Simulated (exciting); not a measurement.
**Core excitons at the Se K edge of MgSe**

Aim: the Se K absorption edge of MgSe with the electron–hole interaction treated explicitly, and what each term of the kernel does.

Main program and level: exciting sodium; X-ray absorption, core-level Bethe-Salpeter equation, exchange and statically screened direct term, Tamm-Dancoff, all-electron LAPW+lo PBE.

The database entry behind the starting cell differs from later determinations by our own check (0.1 to 0.3 % short, probably kX units), so it need not match the best structure at ambient conditions.

### Step 1. Starting point

The structure is cubic, space group Fm-3m (No. 225). Conventional cell: a = 5.451 Å, b = 5.451 Å, c = 5.451 Å, α = 90.00°, β = 90.00°, γ = 90.00°. Se has 6 Mg at 2.73 Å nearest. Nearest to Mg lie 6 Se at 2.73 Å. Farther neighbours and most contacts between anions are not listed.

Coordinates:

```
Se Mg
1.0
     0.00000    2.72550    2.72550
     2.72550    0.00000    2.72550
     2.72550    2.72550    0.00000
Se Mg
1 1
Cartesian
  2.7255 2.7255 2.7255
  0.0000 0.0000 0.0000
```

Differences between curves are given as r.m.s. difference over r.m.s. height.

### Step 2. The self-consistent potential

The species files are the program's own, with muffin-tin radii set in the input.

input.xml reads:

```
<input>
  <title>MgSe</title>
  <structure speciespath="." autormt="false" epslat="1.0e-5">
    <crystal>
      <basevect>0.0000000000 5.1504485517 5.1504485517</basevect>
      <basevect>5.1504485517 0.0000000000 5.1504485517</basevect>
      <basevect>5.1504485517 5.1504485517 0.0000000000</basevect>
    </crystal>
    <species speciesfile="Se.xml" rmt="2.300">
      <atom coord="0.5000000000 0.5000000000 0.5000000000"/>
    </species>
    <species speciesfile="Mg.xml" rmt="2.300">
      <atom coord="0.0000000000 0.0000000000 0.0000000000"/>
    </species>
  </structure>
  <groundstate do="fromscratch" xctype="GGA_PBE" ngridk="4 4 4" rgkmax="7" gmaxvr="14" nempty="8" swidth="0.001" maxscl="100" epsengy="1e-5"/>
</input>
```

Run with:

```console
> OMP_NUM_THREADS=1 mpirun -n 4 exciting
```

Numbers of over 12 decimals in the logs are rounded to 6 here.

Output:

```text
EXCITING SODIUM started
********************************************************************************
* Ground-state run starting from atomic densities                              *
********************************************************************************
+ Starting initialization                                                      +
[... lattice and species ...]
 Spin treatment                             :    spin-unpolarised
 Number of Bravais lattice symmetries       :      48
[...]
+ Self-consistent loop stopped                                                 +
 STATE.OUT is written
********************************************************************************
* Groundstate module stopped                                                   *
********************************************************************************
 Total time spent (seconds)                 :        16.97
- CAUTION! Warnings have been written in file WARNING.OUT !                    -
| EXCITING SODIUM stopped                                                      =
[key lines of the parts left out:]
Total energy                               :     -2630.66777957
Fermi energy                               :         0.18556831
```

Run time: 18 s. Hardware: 4 MPI ranks of Arm Neoverse V2, shared host.

The warnings file holds hints only, no warning.

The mesh shows a gap of 1.80 eV. Core levels (Dirac, from the valence top):

```csv
atom,level,energy (eV)
Se,2s1/2,-1599.5
Se,2p1/2,-1434.1
Se,2p3/2,-1392.4
Se,3s1/2,-206.5
Se,3p1/2,-149.9
Se,3p3/2,-144.1
Mg,1s1/2,-1255.1
```

### Step 3. A richer basis for the empty states

Each species file gets more local orbitals, built from u and its energy derivative at 0.15 Ha and u at 0.9 Ha.

input.xml is that of step 2.

SPECIES.xml, added lines reads:

```
<lo l="L">  <!-- L = 0, 1, 2 -->
  <wf matchingOrder="0" trialEnergy="0.1500" searchE="false"/>
  <wf matchingOrder="1" trialEnergy="0.1500" searchE="false"/>
  <wf matchingOrder="0" trialEnergy="0.9000" searchE="false"/>
</lo>
```

Run with:

```console
> OMP_NUM_THREADS=1 mpirun -n 4 exciting
```

Output:

```text
EXCITING SODIUM started
********************************************************************************
* Ground-state run starting from atomic densities                              *
********************************************************************************
+ Starting initialization                                                      +
[... lattice and species ...]
 Spin treatment                             :    spin-unpolarised
 Number of Bravais lattice symmetries       :      48
[...]
+ Self-consistent loop stopped                                                 +
 STATE.OUT is written
********************************************************************************
* Groundstate module stopped                                                   *
********************************************************************************
 Total time spent (seconds)                 :        13.17
- CAUTION! Warnings have been written in file WARNING.OUT !                    -
| EXCITING SODIUM stopped                                                      =
[key lines of the parts left out:]
Total energy                               :     -2630.66810385
Fermi energy                               :         0.18602347
```

It took 15 s on 4 MPI ranks.

Against the first ground state the total energy moves by -4 meV an atom and the gap by 0.00 eV.

### Step 4. Screening, kernels and BSE for Se atom 1

The absorber has 6 Mg at 2.73 Å (octahedral, site symmetry m-3m).

Changes to input.xml since step 3:

```diff
@@ -15,3 +15,20 @@
   </structure>
-  <groundstate do="fromscratch" xctype="GGA_PBE" ngridk="4 4 4" rgkmax="7" gmaxvr="14" nempty="8" swidth="0.001" maxscl="100" epsengy="1e-5"/>
+  <groundstate do="skip" xctype="GGA_PBE" ngridk="4 4 4" rgkmax="7" gmaxvr="14" nempty="8" swidth="0.001" maxscl="100" epsengy="1e-5"/>
+  <xs xstype="BSE" ngridk="5 5 5" ngridq="5 5 5" vkloff="0.097 0.273 0.493" rgkmax="7" nempty="21" gqmax="3" lmaxapwwf="5" lmaxemat="2" broad="0.04300" tevout="true">
+    <energywindow intv="458.769 460.386" points="439"/>
+    <screening screentype="full" nempty="38"/>
+    <BSE xas="true" xasspecies="1" xasatom="1" xasedge="K" bsetype="singlet" nstlxas="1 17"/>
+    <qpointset>
+      <qpoint>0 0 0</qpoint>
+    </qpointset>
+    <plan>
+      <doonly task="xsgeneigvec"/>
+      <doonly task="writepmatxs"/>
+      <doonly task="scrgeneigvec"/>
+      <doonly task="scrwritepmat"/>
+      <doonly task="screen"/>
+      <doonly task="scrcoulint"/>
+      <doonly task="exccoulint"/>
+    </plan>
+  </xs>
 </input>
```

input.xml for the last start (plan only) reads:

```
  <plan>
    <doonly task="bse"/>
  </plan>
```

Run with:

```console
> OMP_NUM_THREADS=1 mpirun -n 4 exciting
> OMP_NUM_THREADS=4 exciting
```

Output:

```text
| EXCITING SODIUM started for task xsgeneigvec ( 301)                          =
One-shot GS runs for BSE calculations
One-shot GS runs for k+qmt/2 grids
Info(xsgeneigvec): Generating eigenvectors for Q-point      1
Info(xsgeneigvec): Generation of eigenvectors finished
| EXCITING SODIUM started for task writepmatxs ( 320)                          =
Info(writepmatxs): Momentum matrix elements finished
| EXCITING SODIUM started for task scrgeneigvec ( 401)                         =
One-shot GS runs for BSE calculations
One-shot GS runs for k+qmt/2 grids
[...]
Info(setup_bse_block): Setting up RR part of hamiltonian
Info(setup_bse_block): Singlet spin state
Info(bse): Diagonalizing RR Hamiltonian (TDA)
Info(bse): Invoking Lapack routine ZHEEVR
      4250 eigen solutions found in the interval:
         i1=       1 i2=    4250
Info(bse): Writing excition energies and oscillator strengths to text file.
Info(makespectrum_dist): Making spectrum using formula for coupling with time reversed AR basis.
Info(makespectrum_dist): Using formalism for vanishing momentum transfer.
Info(writederived): Writing quantities derived from the macroscopic dielectric function.
Info(bselauncher): Spectrum finished for iqmt=  1
Info(bselauncher): All done for BSE type singlet
```

It took 11 min on 4 MPI ranks.

Wall time by task: xsgeneigvec 2.9 s, writepmatxs 6.5 s, scrgeneigvec 2.1 s, scrwritepmat 1.5 s, screen 61 s, scrcoulint 3.7 min, exccoulint 5.8 min, bse 32 s.

The Se K spectrum of Se atom 1 (energy from the Kohn–Sham onset, core level to the lowest empty state found on the meshes used, 12495.75 eV; the ground-state mesh sets it, and the shifted mesh has its lowest transition 0.14 eV above it; Im ε scaled to the maximum of the singlet run; cut below the end of the band set):

```csv
E (eV),Im ε
-8.0,0.03
-7.5,0.03
-7.0,0.03
-6.5,0.03
-6.0,0.04
-5.5,0.04
-5.0,0.04
-4.5,0.05
-4.0,0.06
-3.5,0.06
-3.0,0.08
-2.5,0.09
-2.0,0.11
-1.5,0.13
-1.0,0.16
-0.5,0.21
0.0,0.29
0.5,0.40
1.0,0.53
1.5,0.67
2.0,0.79
2.5,0.85
3.0,0.89
3.5,0.94
4.0,0.98
4.5,1.00
5.0,1.00
5.5,0.98
6.0,0.93
6.5,0.85
7.0,0.77
7.5,0.70
8.0,0.66
8.5,0.63
9.0,0.60
9.5,0.55
10.0,0.50
10.5,0.45
11.0,0.42
11.5,0.39
12.0,0.38
12.5,0.38
13.0,0.40
13.5,0.42
14.0,0.44
14.5,0.47
15.0,0.50
15.5,0.51
16.0,0.50
16.5,0.49
17.0,0.47
17.5,0.44
18.0,0.40
18.5,0.37
19.0,0.33
```

Maxima (height): 4.7 eV (1.00) and 15.6 eV (0.51).

The Hamiltonian has 4250 rows. The lowest groups of eigenvalues and the brightest ones, on the scale above (the program counts from the shifted mesh's onset, 0.14 eV higher). Core spinors bring spin-forbidden partners, so dark means forbidden by spin or by symmetry, and the shifted mesh splits states that symmetry would keep together:

```csv
energy (eV),states within 10 meV,relative strength
-0.215,2,0.016
0.048,2,0.032
0.146,2,0.040
0.322,2,0.16
0.338,2,0.06
0.481,2,0.044
1.979,4,0.80
2.093,4,1.00
2.224,4,0.70
4.250,4,0.67
5.070,4,0.57
5.362,4,0.58
6.003,4,0.65
```

### Step 5. Independent particles

Changes to input.xml since step 4:

```diff
@@ -19,3 +19,3 @@
     <screening screentype="full" nempty="38"/>
-    <BSE xas="true" xasspecies="1" xasatom="1" xasedge="K" bsetype="singlet" nstlxas="1 17"/>
+    <BSE xas="true" xasspecies="1" xasatom="1" xasedge="K" bsetype="IP" nstlxas="1 17"/>
     <qpointset>
@@ -24,9 +24,3 @@
     <plan>
-      <doonly task="xsgeneigvec"/>
-      <doonly task="writepmatxs"/>
-      <doonly task="scrgeneigvec"/>
-      <doonly task="scrwritepmat"/>
-      <doonly task="screen"/>
-      <doonly task="scrcoulint"/>
-      <doonly task="exccoulint"/>
+      <doonly task="bse"/>
     </plan>
```

Run with:

```console
> OMP_NUM_THREADS=4 exciting
```

Output:

```text
| EXCITING SODIUM started for task bse ( 445)                                  =
Info(bselauncher): Init time:    0.442496
Info(bselauncher): Setting up and diagonalizing BSE Hamiltonian.
Info(bselauncher): Using momentum transfer vectors from list :   1 to  1
Info(bselauncher): Distributing qmt-points over   1 processes.
Info(bselauncher): BSE type: IP
Info(bselauncher): Momentum transfer list index: iqmt=  1
Info(bselauncher): Momentum transfer: vqmtl=   0.000   0.000   0.000
Info(bse): Inspecting occupations...
Info(setranges_modxs): Number of non-reduced k-points:      125
[...]
highest unoccupied state:  30
  Opening gap with a scissor of:      0.000/H      0.000/eV
Info(select_transitions): Number of participating transitions:    4250
Info(bse): Selecting transitions...
Info(bse):bsegap (eV): 12495.892796
Info(bse): IP requested, nothing much to do
Info(bse): Writing excition energies and oscillator strengths to text file.
Info(makespectrum_dist): Making spectrum using formula for coupling with time reversed AR basis.
Info(makespectrum_dist): Using formalism for vanishing momentum transfer.
Info(writederived): Writing quantities derived from the macroscopic dielectric function.
Info(bselauncher): Spectrum finished for iqmt=  1
Info(bselauncher): All done for BSE type IP
```

The job ended after 1.5 s (4 threads).

Maxima (height): 7.1 eV (0.83) and 17.7 eV (0.65). The spectrum differs from the singlet run by 41 % r.m.s. Moving the earlier curve by +2.6 eV leaves 20 %. The highest maximum lies at 7.1 eV (0.83), against 4.7 eV (1.00).

### Step 6. Exchange alone

Changes to input.xml since step 5:

```diff
@@ -19,3 +19,3 @@
     <screening screentype="full" nempty="38"/>
-    <BSE xas="true" xasspecies="1" xasatom="1" xasedge="K" bsetype="IP" nstlxas="1 17"/>
+    <BSE xas="true" xasspecies="1" xasatom="1" xasedge="K" bsetype="RPA" nstlxas="1 17"/>
     <qpointset>
```

Run with:

```console
> OMP_NUM_THREADS=4 exciting
```

Output:

```text
| EXCITING SODIUM started for task bse ( 445)                                  =
Info(bselauncher): Init time:    0.444302
Info(bselauncher): Setting up and diagonalizing BSE Hamiltonian.
Info(bselauncher): Using momentum transfer vectors from list :   1 to  1
Info(bselauncher): Distributing qmt-points over   1 processes.
Info(bselauncher): BSE type: RPA
Info(bselauncher): Momentum transfer list index: iqmt=  1
Info(bselauncher): Momentum transfer: vqmtl=   0.000   0.000   0.000
Info(bse): Inspecting occupations...
Info(setranges_modxs): Number of non-reduced k-points:      125
[...]
Info(setup_bse_block): Setting up RR part of hamiltonian
Info(setup_bse_block): Using RPA approximation
Info(bse): Diagonalizing RR Hamiltonian (TDA)
Info(bse): Invoking Lapack routine ZHEEVR
      4250 eigen solutions found in the interval:
         i1=       1 i2=    4250
Info(bse): Writing excition energies and oscillator strengths to text file.
Info(makespectrum_dist): Making spectrum using formula for coupling with time reversed AR basis.
Info(makespectrum_dist): Using formalism for vanishing momentum transfer.
Info(writederived): Writing quantities derived from the macroscopic dielectric function.
Info(bselauncher): Spectrum finished for iqmt=  1
Info(bselauncher): All done for BSE type RPA
```

Elapsed: 33 s, on 4 threads.

Maxima (height): 7.1 eV (0.83) and 17.7 eV (0.65). The spectrum is that of the independent-particle run within 1 %.

### Step 7. Another input

In this try the input is made faulty on purpose, to show what that does.

Changes to input.xml since step 6:

```diff
@@ -16,6 +16,6 @@
   <groundstate do="skip" xctype="GGA_PBE" ngridk="4 4 4" rgkmax="7" gmaxvr="14" nempty="8" swidth="0.001" maxscl="100" epsengy="1e-5"/>
-  <xs xstype="BSE" ngridk="5 5 5" ngridq="5 5 5" vkloff="0.097 0.273 0.493" rgkmax="7" nempty="21" gqmax="3" lmaxapwwf="5" lmaxemat="2" broad="0.04300" tevout="true">
+  <xs xstype="BSE" ngridk="3 3 3" ngridq="3 3 3" vkloff="0 0 0" rgkmax="7" nempty="21" gqmax="3" lmaxapwwf="5" lmaxemat="2" broad="0.04300" tevout="true">
     <energywindow intv="458.769 460.386" points="439"/>
     <screening screentype="full" nempty="38"/>
-    <BSE xas="true" xasspecies="1" xasatom="1" xasedge="K" bsetype="RPA" nstlxas="1 17"/>
+    <BSE xas="true" xasspecies="1" xasatom="1" xasedge="K" bsetype="singlet" nstlxas="1 17"/>
     <qpointset>
@@ -24,3 +24,9 @@
     <plan>
-      <doonly task="bse"/>
+      <doonly task="xsgeneigvec"/>
+      <doonly task="writepmatxs"/>
+      <doonly task="scrgeneigvec"/>
+      <doonly task="scrwritepmat"/>
+      <doonly task="screen"/>
+      <doonly task="scrcoulint"/>
+      <doonly task="exccoulint"/>
     </plan>
```

input.xml for the last start (plan only) reads:

```
  <plan>
    <doonly task="bse"/>
  </plan>
```

Run with:

```console
> OMP_NUM_THREADS=1 mpirun -n 4 exciting
> OMP_NUM_THREADS=4 exciting
```

Output:

```text
| EXCITING SODIUM started for task xsgeneigvec ( 301)                          =
One-shot GS runs for BSE calculations
One-shot GS runs for k+qmt/2 grids
Info(xsgeneigvec): Generating eigenvectors for Q-point      1
Info(xsgeneigvec): Generation of eigenvectors finished
| EXCITING SODIUM started for task writepmatxs ( 320)                          =
Info(writepmatxs): Momentum matrix elements finished
| EXCITING SODIUM started for task scrgeneigvec ( 401)                         =
One-shot GS runs for BSE calculations
One-shot GS runs for k+qmt/2 grids
[...]
Info(setup_bse_block): Setting up RR part of hamiltonian
Info(setup_bse_block): Singlet spin state
Info(bse): Diagonalizing RR Hamiltonian (TDA)
Info(bse): Invoking Lapack routine ZHEEVR
       918 eigen solutions found in the interval:
         i1=       1 i2=     918
Info(bse): Writing excition energies and oscillator strengths to text file.
Info(makespectrum_dist): Making spectrum using formula for coupling with time reversed AR basis.
Info(makespectrum_dist): Using formalism for vanishing momentum transfer.
Info(writederived): Writing quantities derived from the macroscopic dielectric function.
Info(bselauncher): Spectrum finished for iqmt=  1
Info(bselauncher): All done for BSE type singlet
```

Wall time 1.7 min (4 MPI ranks).

The input has a fault: a coarse mesh through the zone centre samples only symmetric points. In all it changes the k mesh from 5×5×5 to 3×3×3 and mesh offset from shifted to 0 0 0. The spectrum differs from the singlet run by 41 % r.m.s. The highest maximum lies at 4.7 eV (1.66), against 4.7 eV (1.00). The first bright state moves from 0.32 to 4.48 eV. The lowest bare transition of this run lies at 0.81 eV, against 0.14. A coarse mesh samples few band energies, and it inflates the long-range part of the attraction. Symmetric points repeat the same band energies.

```csv
E (eV),first run,this run
-8.0,0.03,0.02
-7.0,0.03,0.03
-6.0,0.04,0.03
-5.0,0.04,0.04
-4.0,0.06,0.04
-3.0,0.08,0.06
-2.0,0.11,0.08
-1.0,0.16,0.11
0.0,0.29,0.17
1.0,0.53,0.27
2.0,0.79,0.38
3.0,0.89,0.61
4.0,0.98,1.25
5.0,1.00,1.61
6.0,0.93,1.21
7.0,0.77,0.78
8.0,0.66,0.54
9.0,0.60,0.39
10.0,0.50,0.26
11.0,0.42,0.24
12.0,0.38,0.31
13.0,0.40,0.38
14.0,0.44,0.52
15.0,0.50,0.84
16.0,0.50,0.89
17.0,0.47,0.56
18.0,0.40,0.29
19.0,0.33,0.17
```

### Step 8. The levels of theory side by side

```csv
level,curve passes 0.15 (eV),highest maximum (eV),its height
IP,0.7,7.1,0.83
RPA,0.7,7.1,0.83
singlet,-1.1,4.7,1.00
```

```csv
E (eV),IP,RPA,singlet
-8.0,0.02,0.02,0.03
-7.0,0.02,0.02,0.03
-6.0,0.02,0.02,0.04
-5.0,0.03,0.03,0.04
-4.0,0.03,0.03,0.06
-3.0,0.04,0.04,0.08
-2.0,0.05,0.05,0.11
-1.0,0.07,0.07,0.16
0.0,0.11,0.11,0.29
1.0,0.18,0.18,0.53
2.0,0.29,0.29,0.79
3.0,0.41,0.41,0.89
4.0,0.50,0.50,0.98
5.0,0.61,0.61,1.00
6.0,0.74,0.74,0.93
7.0,0.82,0.82,0.77
8.0,0.78,0.78,0.66
9.0,0.75,0.75,0.60
10.0,0.71,0.71,0.50
11.0,0.59,0.59,0.42
12.0,0.49,0.49,0.38
13.0,0.44,0.44,0.40
14.0,0.45,0.45,0.44
15.0,0.51,0.51,0.50
16.0,0.58,0.58,0.50
17.0,0.63,0.63,0.47
18.0,0.64,0.64,0.40
19.0,0.56,0.56,0.33
```

### Step 9. What came out

```
absorber and edge   : Se K, atom 1
surroundings        : 6 Mg at 2.73 Å (octahedral, site symmetry m-3m)
first bright state  : 0.32 eV from the Kohn–Sham onset, on this mesh
highest maximum     : 4.7 eV
cost of the BSE run : 11 min on 4 MPI ranks of Arm Neoverse V2, shared host; the last task ran on as many threads
```

Is a core exciton bound? Undecided on this mesh: the first bright state (over 5 % of the brightest) lies at 0.32 eV from the Kohn–Sham onset and at 0.18 eV from the lowest bare transition of its own mesh; weaker or dark states reach down to -0.22 eV. Exchange alone changes the independent-particle spectrum by 0.0 % r.m.s. A mesh of 125 points doesn't converge binding energies. The kernel cutoff is low for a compact core orbital, so the effect of exchange is a lower bound. The zero comes from the unshifted 4×4×4 ground-state mesh; it is exact only where the band minimum lies on that mesh. The Kohn–Sham onset, 12496 eV, is no photon energy (tabulated edge of the element: 12658 eV): the scale needs a rigid shift. Bands and screening come from semilocal DFT, whose small gap overscreens. Vibrations and energy-dependent lifetimes are left out. The structure is a published determination, not relaxed.

[Banner, clock and machine lines of the logs are left out without a mark of their own.]

[Logs are printed without paths, hosts, clocks, repeated set-up lines and the standing remarks that a program may print on its own settings, such as how far it seeks lower states.]

[Hosts, paths, dates, database ids (printed as entryN), source tags and the programs' standing remarks are cut or masked in the printed files.]
